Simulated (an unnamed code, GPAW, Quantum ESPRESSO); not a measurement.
# Angle-resolved view of monolayer GeS, part 7 of 8

How far below the vacuum do the levels of monolayer GeS lie, and where along the normal do they sit?

unnamed code, Quantum ESPRESSO 7.5 and GPAW 26.7.0; DFT, LDA, plane-wave PAW, default files, scalar-relativistic (the session's first sound run).

So far, ionisation potential, upper face (eV): step 3 (relaxing the atoms, LDA) 4.96; step 4 (bands by layer, LDA) 4.87; step 6 (Quantum ESPRESSO: planar potential) 4.88; step 9 (the same cell in GPAW, LDA, GPAW) 4.87.

### 10. GPAW with atomic orbitals

This step: DFT, LDA, PAW datasets of GPAW, numerical atomic orbitals (LCAO), scalar-relativistic (GPAW 26.7.0).

An atomic-orbital basis pays off in large cells; this run shows what it costs in accuracy.

run.py reads:

```python
import json
import numpy as np
from ase import Atoms
from ase.parallel import paropen
from gpaw import GPAW, PW, FermiDirac, Mixer, MixerDif, setup_paths

atoms = Atoms(['Ge', 'S', 'S', 'Ge'],
              cell=[[3.639577, 0.0, 0.0], [0.0, 4.116195, 0.0], [0.0, 0.0, 17.68104]],
              scaled_positions=[[0.75, 0.615879, 0.571796], [0.25, 1.009521, 0.560062], [0.75, 0.509521, 0.439938], [0.25, 0.115879, 0.428204]],
              pbc=(True, True, True))
params = dict(mode='lcao',
              xc='LDA',
              kpts={'size': (8, 6, 1), 'gamma': True},
              occupations=FermiDirac(0.02),
              nbands=-8,
              maxiter=200,
              txt='gs.txt',
              basis='dzp',
              h=0.2,
              mixer=Mixer(0.05, 8, 80))
atoms.calc = calc = GPAW(**params)
atoms.get_potential_energy()
ef = calc.get_fermi_level()
nk, ns = len(calc.get_ibz_k_points()), calc.get_number_of_spins()
out = dict(free=atoms.get_potential_energy(force_consistent=True), ef=ef, nel=calc.get_number_of_electrons(), cell=atoms.cell[:], frac=atoms.get_scaled_positions(wrap=False),
           eig=[[calc.get_eigenvalues(k, s) for k in range(nk)] for s in range(ns)], forces=atoms.get_forces(apply_constraint=False))
out['v'] = calc.get_electrostatic_potential().mean(axis=(0, 1))
out['site_potential'] = calc.get_atomic_electrostatic_potentials()
dos = calc.dos(shift_fermi_level=False)
e = ef + np.arange(-30, 12, 0.05)
out['e'], out['dos'] = e - ef, dos.raw_dos(e, width=0.12)
kpts = [[0.5, 0.0, 0.0], [0.458333, 0.0, 0.0], [0.416667, 0.0, 0.0], [0.375, 0.0, 0.0], ..., [0.5, 0.041667, 0.0]]  # list cut here
bands = calc.fixed_density(kpts=kpts, symmetry='off', txt='bands.txt')
out['band_e'] = [[bands.get_eigenvalues(k, s) for k in range(len(kpts))] for s in range(ns)]
bands.write('bands.gpw', mode='all')
with paropen('out.json', 'w') as f:
    json.dump(out, f, default=lambda a: a.tolist())
```

Run with:

```
OMP_NUM_THREADS=1 mpirun -n 8 gpaw python run.py > run.log
```

Numbers of over 12 decimals in the logs are rounded to 6 here.

What it wrote:

```text
__  _  _
 | _ |_)|_||  |
 |__||  | ||/\| - 26.7.0

units:  Angstrom and eV
cores:  8
OpenMP: True

Versions:

Paths:

Git-hashes:

OMP_NUM_THREADS: 1

Environment variables:
  GPAW_CPUPY:          False
  GPAW_DEBUG:          False
  GPAW_MPI_BACKEND:    cgpaw
  GPAW_MPI_OPTIONS:    None
  GPAW_NO_C_EXTENSION: False
  GPAW_NO_GPU_MPI:     False
  GPAW_TRACE:          False
  GPAW_USE_GPUS:       False

Input parameters:
  mode=LCAO(),
  basis={'default': 'dzp'},
  h=0.2,
  kpts=MonkhorstPack(size=(8, 6, 1), gamma=True),
  maxiter=200,
  mixer=Pulay(name='pulay', nmaxold=8, beta=0.05, weight=80, sigma=0.015, g_ss=None),
  nbands=-8,
  occupations=Occupations(name='fermi-dirac', width=0.02, fixmagmom=False),
  xc=XC(name='LDA')
    .--------.
   /|        |
  / |        |
 *  |        |
 |  |        |
 |  |        |
 |  |        |
 |  |        |
 |  |        |
 |  |        |
 |  |        |
 |  |     Ge |
 |  |        |
 | S|        |
 |  |    S   |
 |  Ge       |
 |  |        |
 |  |        |
 |  |        |
 |  |        |
 |  |        |
 |  |        |
 |  .--------.
 | /        /
 |/        /
 *--------*

Atoms  # Å, Bohr magnetons
|   | symbol |        x |        y |         z |    initial magnetic moments |
|---|--------|----------|----------|-----------|-----------------------------|
| 0 |     Ge | 2.729683 | 2.535078 | 10.109948 | ( 0.0000,  0.0000,  0.0000) |
| 1 |      S | 0.909894 | 4.155385 |  9.902479 | ( 0.0000,  0.0000,  0.0000) |
| 2 |      S | 2.729683 | 2.097288 |  7.778561 | ( 0.0000,  0.0000,  0.0000) |
| 3 |     Ge | 0.909894 | 0.476981 |  7.571092 | ( 0.0000,  0.0000,  0.0000) |

Unit cell  # Å
| periodic |        x |        y |         z |   lengths |    angles |
|----------|----------|----------|-----------|-----------|-----------|
|      yes | 3.639577 | 0.000000 |  0.000000 |  3.639577 | 90.000000 |
|      yes | 0.000000 | 4.116195 |  0.000000 |  4.116195 | 90.000000 |
|      yes | 0.000000 | 0.000000 | 17.681040 | 17.681040 | 90.000000 |

Number of symmetries: 1
Symmetry operations  # r_c * U_cc + t_c -> r_c
|   | kind |            matrix            |
|---|------|------------------------------|
| 0 |  E   |  1, 0, 0,  0, 1, 0,  0, 0, 1 |

BZ-sampling:
  Number of BZ points: 48
  Number of IBZ points: 26

  Monkhorst-Pack size: [8, 6, 1]
  Monkhorst-Pack shift: [0.0625, 0.083333, 0.0]

K-points  # in reciprocal-cell coordinates
|     |                                coordinates |     weight |
|-----|--------------------------------------------|------------|
|   0 | (  0.00000000,   0.00000000,   0.00000000) | 0.02083333 |
|   1 | (  0.00000000,   0.16666667,   0.00000000) | 0.04166667 |
|   2 | (  0.00000000,   0.33333333,   0.00000000) | 0.04166667 |
|   3 | (  0.00000000,   0.50000000,   0.00000000) | 0.02083333 |
|   4 | (  0.12500000,  -0.33333333,   0.00000000) | 0.04166667 |
|   5 | (  0.12500000,  -0.16666667,   0.00000000) | 0.04166667 |
|   6 | (  0.12500000,   0.00000000,   0.00000000) | 0.04166667 |
|   7 | (  0.12500000,   0.16666667,   0.00000000) | 0.04166667 |
|   8 | (  0.12500000,   0.33333333,   0.00000000) | 0.04166667 |
|   9 | (  0.12500000,   0.50000000,   0.00000000) | 0.04166667 |
| ... |                                            |            |
|  25 | (  0.50000000,   0.50000000,   0.00000000) | 0.02083333 |

basis functions: 52
Spin-components: 1 (collinear spins)
Bands:           18
Projectors:      20
Spin-degeneracy: 2
Datatype:        <class 'complex'>

  Storage: CPU
  Wave functions: 389_376 bytes (48_672 per core)

Parallelization:
  kpt:    4
  domain: 2
  band:   1

Density:
  Valence electrons: 20.0
  Components: 1
  Grid points: [20 20 88]
  Charge: 0.0  # |e|

Potential:
  Grid points: [20 20 88]

species:
  Ge:
    name:    Germanium
    Z:       32.0
    valence: 4
    core:    28
    charge:  0.0  # [|e|]
    file:    Ge.LDA.gz
    compensation charges:
      type: gauss
      rc: 0.32  # [Å]
      lmax: 2
    cutoffs:
      filter: 1.77  # [Å]
      core: 3.42  # [Å]
    projectors
    | kind |    occ | energy [eV] | rcut [Å] |
    |------|--------|-------------|----------|
    |   4s |  2.000 |     -11.940 |    1.005 |
    |   4p |  2.000 |      -4.047 |    1.005 |
    |    s |        |      15.272 |    1.005 |
    |    p |        |      23.164 |    1.005 |
    |    d |        |       0.000 |    1.005 |

    LCAO basis set for Ge:
      Name: dzp
      File: Ge.dzp.basis.gz
      Number of radial functions: 5
      Number of spherical harmonics: 13
        l=0, rc=6.6406 Bohr: 4s-sz confined orbital
        l=1, rc=8.9688 Bohr: 4p-sz confined orbital
        l=0, rc=3.7500 Bohr: 4s-dz split-valence wave
        l=1, rc=5.3281 Bohr: 4p-dz split-valence wave
        l=2, rc=8.9688 Bohr: d-type Gaussian polarization
      Number of RI-basis functions 0

  S:
    name:    Sulfur
    Z:       16.0
    valence: 6
    core:    10
    charge:  0.0  # [|e|]
    file:    S.LDA.gz
    compensation charges:
      type: gauss
      rc: 0.24  # [Å]
      lmax: 2
    cutoffs:
      filter: 1.77  # [Å]
      core: 1.66  # [Å]
    projectors
    | kind |    occ | energy [eV] | rcut [Å] |
    |------|--------|-------------|----------|
    |   3s |  2.000 |     -17.278 |    0.974 |
    |   3p |  4.000 |      -7.106 |    0.979 |
    |    s |        |       9.933 |    0.974 |
    |    p |        |      20.105 |    0.979 |
    |    d |        |       0.000 |    0.900 |

    LCAO basis set for S:
      Name: dzp
      File: S.dzp.basis.gz
      Number of radial functions: 5
      Number of spherical harmonics: 13
        l=0, rc=5.5156 Bohr: 3s-sz confined orbital
        l=1, rc=6.9375 Bohr: 3p-sz confined orbital
        l=0, rc=3.0469 Bohr: 3s-dz split-valence wave
        l=1, rc=3.9375 Bohr: 3p-dz split-valence wave
        l=2, rc=6.9375 Bohr: d-type Gaussian polarization
      Number of RI-basis functions 0

Reference energy: -135684.803315  # eV

eigensolver:
  <gpaw.new.lcao.eigensolver.LCAOEigensolver object at 0x4ad2df1789e0>
density mixing:
  Pulay-Mixer
  Linear mixing parameters: 0.05
  Old densities: 8
  Fourier metric: weight=80, sigma=0.015

occupation numbers:
  Fermi-Dirac:
    width: 0.0200  # eV

FastPoissonSolver using
    Stencil: 6*3+1=19 point O(h^6) finite-difference Laplacian
    FFT axes: [np.int64(0), np.int64(1), np.int64(2)]
    FST axes: []

xc functional:
  name: None
interpolation: tri-quintic # 5. degree polynomial

    .--------.
   /|        |
  / |        |
 *  |        |
 |  |        |
 |  |        |
[...]
|  |        |
 |  |     Ge |
 |  |        |
[...]
Unit cell  # Å
| periodic |        x |        y |         z |   lengths |    angles |
|----------|----------|----------|-----------|-----------|-----------|
|      yes | 3.639577 | 0.000000 |  0.000000 |  3.639577 | 90.000000 |
|      yes | 0.000000 | 4.116195 |  0.000000 |  4.116195 | 90.000000 |
|      yes | 0.000000 | 0.000000 | 17.681040 | 17.681040 | 90.000000 |

Number of symmetries: 1
Symmetry operations  # r_c * U_cc + t_c -> r_c
|   | kind |            matrix            |
|---|------|------------------------------|
| 0 |  E   |  1, 0, 0,  0, 1, 0,  0, 0, 1 |

BZ-sampling:
  Number of BZ points: 48
  Number of IBZ points: 26

  Monkhorst-Pack size: [8, 6, 1]
  Monkhorst-Pack shift: [0.0625, 0.083333, 0.0]

K-points  # in reciprocal-cell coordinates
|     |                                coordinates |     weight |
|-----|--------------------------------------------|------------|
|   0 | (  0.00000000,   0.00000000,   0.00000000) | 0.02083333 |
|   1 | (  0.00000000,   0.16666667,   0.00000000) | 0.04166667 |
|   2 | (  0.00000000,   0.33333333,   0.00000000) | 0.04166667 |
|   3 | (  0.00000000,   0.50000000,   0.00000000) | 0.02083333 |
|   4 | (  0.12500000,  -0.33333333,   0.00000000) | 0.04166667 |
|   5 | (  0.12500000,  -0.16666667,   0.00000000) | 0.04166667 |
|   6 | (  0.12500000,   0.00000000,   0.00000000) | 0.04166667 |
|   7 | (  0.12500000,   0.16666667,   0.00000000) | 0.04166667 |
|   8 | (  0.12500000,   0.33333333,   0.00000000) | 0.04166667 |
|   9 | (  0.12500000,   0.50000000,   0.00000000) | 0.04166667 |
| ... |                                            |            |
|  25 | (  0.50000000,   0.50000000,   0.00000000) | 0.02083333 |

basis functions: 52
Spin-components: 1 (collinear spins)
Bands:           18
Projectors:      20
Spin-degeneracy: 2
Datatype:        <class 'complex'>

  Storage: CPU
  Wave functions: 389_376 bytes (48_672 per core)

Parallelization:
  kpt:    4
  domain: 2
  band:   1

Density:
  Valence electrons: 20.0
  Components: 1
  Grid points: [20 20 88]
  Charge: 0.0  # |e|

Potential:
  Grid points: [20 20 88]

species:
  Ge:
    name:    Germanium
    Z:       32.0
    valence: 4
    core:    28
    charge:  0.0  # [|e|]
    file:    Ge.LDA.gz
    compensation charges:
      type: gauss
      rc: 0.32  # [Å]
      lmax: 2
    cutoffs:
      filter: 1.77  # [Å]
      core: 3.42  # [Å]
    projectors
    | kind |    occ | energy [eV] | rcut [Å] |
    |------|--------|-------------|----------|
    |   4s |  2.000 |     -11.940 |    1.005 |
    |   4p |  2.000 |      -4.047 |    1.005 |
    |    s |        |      15.272 |    1.005 |
    |    p |        |      23.164 |    1.005 |
    |    d |        |       0.000 |    1.005 |

    LCAO basis set for Ge:
      Name: dzp
      File: Ge.dzp.basis.gz
      Number of radial functions: 5
      Number of spherical harmonics: 13
        l=0, rc=6.6406 Bohr: 4s-sz confined orbital
        l=1, rc=8.9688 Bohr: 4p-sz confined orbital
        l=0, rc=3.7500 Bohr: 4s-dz split-valence wave
        l=1, rc=5.3281 Bohr: 4p-dz split-valence wave
        l=2, rc=8.9688 Bohr: d-type Gaussian polarization
      Number of RI-basis functions 0

  S:
    name:    Sulfur
    Z:       16.0
    valence: 6
    core:    10
    charge:  0.0  # [|e|]
    file:    S.LDA.gz
    compensation charges:
      type: gauss
      rc: 0.24  # [Å]
      lmax: 2
    cutoffs:
      filter: 1.77  # [Å]
      core: 1.66  # [Å]
    projectors
    | kind |    occ | energy [eV] | rcut [Å] |
    |------|--------|-------------|----------|
    |   3s |  2.000 |     -17.278 |    0.974 |
    |   3p |  4.000 |      -7.106 |    0.979 |
    |    s |        |       9.933 |    0.974 |
    |    p |        |      20.105 |    0.979 |
    |    d |        |       0.000 |    0.900 |

    LCAO basis set for S:
      Name: dzp
      File: S.dzp.basis.gz
      Number of radial functions: 5
      Number of spherical harmonics: 13
        l=0, rc=5.5156 Bohr: 3s-sz confined orbital
        l=1, rc=6.9375 Bohr: 3p-sz confined orbital
        l=0, rc=3.0469 Bohr: 3s-dz split-valence wave
        l=1, rc=3.9375 Bohr: 3p-dz split-valence wave
        l=2, rc=6.9375 Bohr: d-type Gaussian polarization
      Number of RI-basis functions 0

Reference energy: -135684.803315  # eV

eigensolver:
  <gpaw.new.lcao.eigensolver.LCAOEigensolver object at 0x4ad2ded4d910>
density mixing:
  Pulay-Mixer
  Linear mixing parameters: 0.05
  Old densities: 8
  Fourier metric: weight=80, sigma=0.015

occupation numbers:
  Fermi-Dirac:
    width: 0.0200  # eV

FastPoissonSolver using
    Stencil: 6*3+1=19 point O(h^6) finite-difference Laplacian
    FFT axes: [np.int64(0), np.int64(1), np.int64(2)]
    FST axes: []

xc functional:
  name: None
interpolation: tri-quintic # 5. degree polynomial

convergence criteria:
- Maximum [total energy] change in last 3 cyles: 0.0005 eV / valence electron
- Maximum integral of absolute [dens]ity change: 0.0001 electrons / valence electron
- Maximum integral of absolute [eigenst]ate change: 4e-08 eV^2 / valence electron
maximum number of iterations: 200

SCF iterations
|iter     |      energy | eigst |  dens |
|---------|-------------|-------|-------|
|iter:   1|  -19.839085 |      c|       |
|iter:   2|  -19.810250 |      c| -1.13 |
|iter:   3|  -19.684818 |      c| -1.16 |
|iter:   4|  -19.670329 |      c| -1.57 |
|iter:   5|  -19.670869 |      c| -2.13 |
|iter:   6|  -19.669433c|      c| -2.35 |
|iter:   7|  -19.669333c|      c| -2.89 |
|iter:   8|  -19.669326c|      c| -3.38 |
|iter:   9|  -19.669322c|      c| -3.58 |
|iter:  10|  -19.669322c|      c| -4.12c|

Converged in 10 steps
Energy contributions relative to reference atoms: (reference = -135684.803315)

Energy contributions:
  Kinetic:          38.002234
  Coulomb:         -36.165324
  Zero:              0.005969
  External:          0.000000
  Xc:              -21.512202
  Entropy:           0.000000
  Spinorbit:         0.000000
  ----------------------------
  Free energy:     -19.669322
  Extrapolated:    -19.669322

dipole moment: (-0.000000, -17.986968, -0.000000)  # |e|*Ang

Fermi level: -1.000
Eigenvalues  # (at kpt = [0.000, 0.000, 0.000])
| band index |      eig [eV] | occ [0-2] |
|------------|---------------|-----------|
|          0 |       -16.501 |     2.000 |
|        ... |               |           |
|          2 |        -9.516 |     2.000 |
|          3 |        -6.739 |     2.000 |
|          4 |        -6.193 |     2.000 |
|          5 |        -5.756 |     2.000 |
|          6 |        -5.291 |     2.000 |
|          7 |        -3.707 |     2.000 |
|          8 |        -3.666 |     2.000 |
|          9 |        -1.802 |     2.000 |
|         10 |        -0.201 |     0.000 |
|         11 |         1.774 |     0.000 |
|         12 |         2.074 |     0.000 |
|         13 |         2.875 |     0.000 |
|         14 |         3.869 |     0.000 |
|         15 |         4.766 |     0.000 |
|         16 |         6.863 |     0.000 |
|         17 |         7.317 |     0.000 |

Gap: 1.460 eV
Transition (v -> c):
  (s=0, k=2, n=9, [0.00, 0.33, 0.00]) -> (s=0, k=18, n=10, [0.38, 0.00, 0.00])
Direct/indirect transitions are different
Direct gap: 1.601 eV
Transition at: (s=0, k=0, n=9, [0.00, 0.00, 0.00])

Forces  # eV/Ang
|        x |        y |        z |
|----------|----------|----------|
| -0.00000 | -0.23474 |  0.29276 |  # Ge   0
|  0.00000 |  0.24186 |  0.22152 |  # S    1
|  0.00000 |  0.24186 | -0.22152 |  # S    2
| -0.00000 | -0.23474 | -0.29276 |  # Ge   3


Max RSS: 236.949  # MiB
```

This step gave:

| Property | Result |
| --- | --- |
| free energy | -19.67 eV |
| Fermi energy | -0.9998 eV |
| gap on the k-mesh | 1.460 eV |
| ionisation potential, upper face | 4.971 eV |
| upper vacuum level less the lowest empty level (Kohn–Sham affinity) | 3.593 eV |
| ionisation potential, lower face | 4.971 eV |
| gap on the path | 1.378 eV |

A(k,E), total over k along the path and E. Zero: valence-band maximum.

Ten even steps from '_' (0.01 eV⁻¹) to '@' (4.32 eV⁻¹), each cell a mean:
```
++..::--++++**++++==**::..==++##==##::--**######==..++@@%%##
..====--..::..::--==::++####%%##==..++++..______==++__..++__
==++##::::..________--..::++::..__++::____________::--__::++
****::==--__________..**--..++####::________________==::__==
++..::------::::::----..----::..______________________++####
__::::______..::..______________________________________..__
____________________________________________________________
______________..________..::________________________________
________::----------..::::::==****..________________________
--==**++..__________++++..::--::::++..________________..::::
++--..::--::______::::..::::______..**::..........--**##++++
__________::==++**++----::..__________++##********++..______
++==------------....__..::==**++________________________::++
--==--________________--****##@@%%####::____________--##++--
**--::----......::--**==::----::**....**--______..**++..--**
..==**====++++==++==..----..____..==____====..--**..__++++::
______--==--==++==----..__________::--____--##==__..**::____
__________::----..__________________==--__....::++**..______
__________::--::--..__________________==######**::__________
________::..______::..______________________________________
______....__________::______________________________________
______::______________--..__________________________________
```
Columns: k along the path (Å⁻¹) from 0 to 3.25 (not evenly spaced); rows upwards: E (eV) from -6.93 to 4.01.

(Part 7 of 8 ends here.)

[Logs are printed without paths, hosts, clocks, repeated set-up lines and the standing remarks that a program may print on its own settings, such as how far it seeks lower states.]

[Hosts, paths, dates, database ids (printed as entryN), source tags and the programs' standing remarks are cut or masked in the printed files.]

[Maps of the electrostatic potential energy from the unnamed code leave out the sawtooth potential of an applied field or a dipole correction, so their vacuum need not be flat; work functions include it.]
